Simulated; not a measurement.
# BAs (F-43m) under biaxial strain in the (001) plane, part 3 of 3

Wanted: the shifts of the zone-centre modes of BAs (F-43m) with strain.

DFT PBE, scalar-relativistic, plane waves, PAW; PAW set soft_1.

So far, highest optical mode at the zone centre (no LO-TO term) (cm⁻¹): step 4 (zone-centre response at rest) 677; step 6 (strain 4 %) 642.

## Step 8: Zone-centre modes of the member: biaxial strain of -4 % in the (001) plane

The zone-centre modes follow for biaxial strain of -4 % in the (001) plane, with the response to a field.

input.yaml reads:

```yaml
crystal:
  lattice:
    - [0.0, 2.308477451, 2.450496541]
    - [2.308477451, 0.0, 2.450496541]
    - [2.308477451, 2.308477451, 0.0]
  atoms:
    - { symbol: B, position: [0.0, 0.0, 0.0] }
    - { symbol: As, position: [0.75, 0.75, 0.75] }
kpoints:
  mp_grid: { grid: [12, 12, 12] }
hamiltonian:
  xc: pbe
  pseudopotentials: { kind: paw, paw: { folder: soft_1 } }
scf:
  occupations: { method: fixed }
output:
  eigenvalues: true
phonons:
  method: dfpt
  dielectric: true
  rigid_motions: translations
```

On the command line:

```
$ dft run input.yaml --threads 4 --pin off --max-ram 10240MiB --backend cpu --events-out ev --progress --plain --runs-dir out
```

Numbers of over 12 decimals in the logs are rounded to 6 here.

What it wrote:

```text
[...]
Crystal: 2 atoms, lattice volume = 26.118 Å³
Basis set: ecut = 420 eV, 533 PW (Γ), exchange–correlation on 48×48×48 points (8 copies of the dense FFT grid, shifted against one another)
Bands: 13, of which v1, the nominal top of the filled ones, is band 9 counted from 1 (8 counted from 0)
Symmetry: 8 space group operations
k-points: 868 of 1728 (irreducible under 1 space group operation, time reversal used)
[...]
optical modes at Γ + LO–TO along q̂ = [1.0000, 0.0000, 0.0000]:
      ω (cm⁻¹)  modes    IR ((D/Å)²/amu)
[...]
optical modes at Γ + LO–TO along q̂ = [0.0000, 1.0000, 0.0000]:
      ω (cm⁻¹)  modes    IR ((D/Å)²/amu)
[...]
717.91      1             0.7659
        723.47      1             0.9978
  optical modes at Γ + LO–TO along q̂ = [0.0000, 0.0000, 1.0000]:
      ω (cm⁻¹)  modes    IR ((D/Å)²/amu)
        717.42      2             1.9956
        722.07      1             0.7659
[key lines of the parts left out:]
SCF converged after 9 iterations
Free energy (F): -5012.020700 eV
Fermi energy:    11.588985 eV
```

Elapsed: 61 s, on 4 threads of Arm Neoverse V2, shared host; peak memory 1.4 GiB.

Numbers from this step:

```
sum-rule residual before enforcement                    : 5.61e-5 eV/Å²
miss of the charge sum rule                             : 5.61e-4 e
estimated error of the dielectric tensor                : 0.02922
estimated error of the Born charges                     : 0.01597 e
highest optical mode at the zone centre (no LO-TO term) : 717.9 cm⁻¹
lowest optical zone-centre mode                         : 717.4 cm⁻¹
mean high-frequency dielectric constant                 : 9.713
largest Born charge (third of the trace)                : -0.6128 e
mean static dielectric constant                         : 9.859
top of the zone-centre spectrum with the field          : 723.5 cm⁻¹
```

Without the LO-TO term. Patterns of degenerate modes are one choice out of their space. Modes at Γ, with each element's share of the kinetic energy:

| mode | frequency (cm⁻¹) | symmetry | B % | As % |
| --- | --- | --- | --- | --- |
| 1 | 0.0 | acoustic | 13 | 87 |
| 2 | 0.0 | acoustic | 13 | 87 |
| 3 | 0.0 | acoustic | 13 | 87 |
| 4 | 717.4 | E | 87 | 13 |
| 5 | 717.4 | E | 87 | 13 |
| 6 | 717.9 | B2 | 87 | 13 |

Transverse modes. Infrared lines, with heights relative to the strongest:

| position (cm⁻¹) | relative intensity |
| --- | --- |
| 717 | 100 |
| 718 | 38 |

Without the LO-TO term the lowest optical mode is real, 717 cm⁻¹, and the highest lies at 717.9 cm⁻¹.

Between step 4 and this run (strain -4 %) the value for the highest optical mode at the zone centre (no LO-TO term) moves from 677 cm⁻¹ to 718 cm⁻¹ (+6 %).

## Step 9: All members side by side

The members are set side by side, also those not shown above.

Stress is positive in compression; energies are extrapolated to zero smearing, and E0 is that at rest; the axis is the normal of the plane; the edges not held and the atoms are relaxed in each cell. State of the crystal along the series:

| strain (%) | in-plane stress (GPa) | free strain along [001] (%) | E - E0 (meV/atom) | gap on mesh (eV) | ε∞ along the axis | ε∞ across the axis, mean | ε0 along the axis | ε0 across the axis, mean | largest Born charge in size, a third of the trace (e) | top mode with the field, highest of q along x, y and z (cm⁻¹) |
| --- | --- | --- | --- | --- | --- | --- | --- | --- | --- | --- |
| -4 | 14.01 | 1.906 | 45.56 | 0.6831 | 10.44 | 9.352 | 10.56 | 9.51 | 0.6128 | 723.5 |
| -3 | 10.11 | 1.426 | 25.06 | 0.8212 | 10.26 | 9.459 | 10.37 | 9.596 | 0.5709 | 713 |
| -2 | 6.486 | 0.9496 | 10.9 | 0.9554 | 10.11 | 9.579 | 10.21 | 9.695 | 0.5282 | 702.3 |
| -1 | 3.121 | 0.4736 | 2.668 | 1.086 | 9.972 | 9.712 | 10.06 | 9.809 | 0.4854 | 691.3 |
| 0 | -5.96e-5 | 0 | 0 | 1.213 | 9.859 | 9.859 | 9.938 | 9.938 | 0.4413 | 679.9 |
| 1 | -2.89 | -0.4738 | 2.555 | 1.013 | 9.766 | 10.02 | 9.836 | 10.08 | 0.3963 | 670.2 |
| 2 | -5.561 | -0.9513 | 9.973 | 0.8222 | 9.694 | 10.2 | 9.756 | 10.24 | 0.3504 | 660.9 |
| 3 | -8.026 | -1.431 | 21.94 | 0.6398 | 9.645 | 10.39 | 9.698 | 10.43 | 0.3034 | 651.9 |
| 4 | -10.3 | -1.912 | 38.16 | 0.4651 | 9.618 | 10.61 | 9.664 | 10.63 | 0.2553 | 643.2 |

Without the LO-TO term; optical modes are counted from below at rest and tracked from member to member by their patterns, and modes that stay within 0.3 cm⁻¹ of each other stand once; labels, where given, are those at rest; the edges not held and the atoms are relaxed in each cell. Optical modes along the series:

| strain (%) | optical mode 1 T2, doublet (cm⁻¹) | optical mode 2 T2, singlet (cm⁻¹) |
| --- | --- | --- |
| -4 | 717.4 | 717.9 |
| -3 | 707.9 | 707.3 |
| -2 | 698.1 | 696.9 |
| -1 | 687.8 | 686.9 |
| 0 | 677.2 | 677.2 |
| 1 | 666.3 | 667.8 |
| 2 | 655 | 658.8 |
| 3 | 643.5 | 650.1 |
| 4 | 631.7 | 641.6 |

Value and slope at zero strain of a cubic (a lower polynomial where under five rows exist) through the rows within 2 % of rest. Slopes at rest:

| mode | frequency (cm⁻¹) | shift per percent of strain (cm⁻¹) | shift per GPa of compressive stress (cm⁻¹) |
| --- | --- | --- | --- |
| optical mode 1 T2, doublet | 677.2 | -10.77 | 3.59 |
| optical mode 2 T2, singlet | 677.2 | -9.54 | 3.18 |

## Step 10: Summary of results

```
members                                                          : 9
highest optical mode at the zone centre (no LO-TO term), at rest : 677.2 cm⁻¹
biaxial modulus in the (001) plane                               : 300 GPa
optical mode 1 T2, doublet, shift per percent                    : -10.77 cm⁻¹
optical mode 2 T2, singlet, shift per percent                    : -9.54 cm⁻¹
```

The stress changes by 3.00 GPa for each percent, a biaxial modulus of 300 GPa in the (001) plane. For each percent the free edge responds with -0.47 %. The strain lowers the symmetry: the level at 677.2 cm⁻¹ splits, into 717.4 and 717.9 cm⁻¹ at -4 %. The fastest shift in the table of slopes is -10.8 cm⁻¹ for each percent (optical mode 1 T2, doublet), or 3.6 cm⁻¹ for each GPa of compressive stress. For small strain, the measured shift of a line that Raman or infrared light can see, divided by its slope, estimates the stress, if the state of stress is of this kind. For infrared-active modes these slopes hold for the transverse lines; longitudinal ones carry the field and shift otherwise. These are harmonic frequencies at zero temperature: anharmonic shifts, linewidths and thermal expansion are left out. Only the zone centre was solved, so an instability at another wavevector cannot show here.

[Logs are printed without paths, hosts, clocks, repeated set-up lines and the standing remarks that a program may print on its own settings, such as how far it seeks lower states.]

[Hosts, paths, dates, database ids (printed as entryN), source tags and the programs' standing remarks are cut or masked in the printed files.]
